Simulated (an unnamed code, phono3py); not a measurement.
Records of electronic-structure calculations.

```
AlAs (F-43m): lattice thermal conductivity
1.0
     0.00000    2.81454    2.81454
     2.81454    0.00000    2.81454
     2.81454    2.81454    0.00000
Al As
1 1
Direct
  0.00000 0.00000 0.00000
  0.25000 0.25000 0.25000
# method: DFT LDA, scalar-relativistic, plane waves, PAW
# program: unnamed code
# settings of one run: cutoff 420 eV, 6×6×6 k-mesh, fixed occupations, search for lower states off, third order supercell 3×3×3, pair cutoff 4.13 Å, distances inside cutoff 2, atoms in the supercell 54, q-mesh of the transport sums 19×19×19, isotopes natural, dipole term asked on, 6×6×6 q-mesh, PAW set soft 2
# cost: 6 runs, 71 min in all on 4 threads of Arm Neoverse V2, shared host (the runs of this entry)
# notes: The program’s warnings: phonon interpolation lacks quadrupole term, rigid motions undeclared and third order batch solves more supercells. A measured thermal conductivity near room temperature is 98 W/m/K (arXiv:1611.05714); the calculated 75.5 W/m/K differs by -23 %. Missing scattering can’t explain a value that is too low; the supercell, the cutoff, the meshes, the functional and the use of 0 K frequencies can. The conductivities include the coherence part between close branches; the shares for grains, isotopes, branches and paths are of the relaxation-time populations alone. Cubic couplings among atoms farther apart than the pair cutoff are dropped, and neither the cutoff nor the q-mesh was shown to be converged here.
# highest frequency found: 395 cm⁻¹
# Debye temperature from the second moment: 491 K
# κ at 300 K (relaxation time): 77.25 W/m/K
# κ at 300 K (full solution): 75.5 W/m/K
# mean free path at half of κ: 247 nm
# share of κ above the three lowest branches: 0.046
```

[Logs are printed without paths, hosts, clocks, repeated set-up lines and the standing remarks that a program may print on its own settings, such as how far it seeks lower states.]

[Hosts, paths, dates, database ids (printed as entryN), source tags and the programs' standing remarks are cut or masked in the printed files.]

[A step with changed settings may run another functional than the one named; its input shows which.]

[Pressures of single members of a volume series are the stress at the run's cutoff; with an incomplete basis they can lie off −dE/dV of the same runs, and they are not shown converged.]
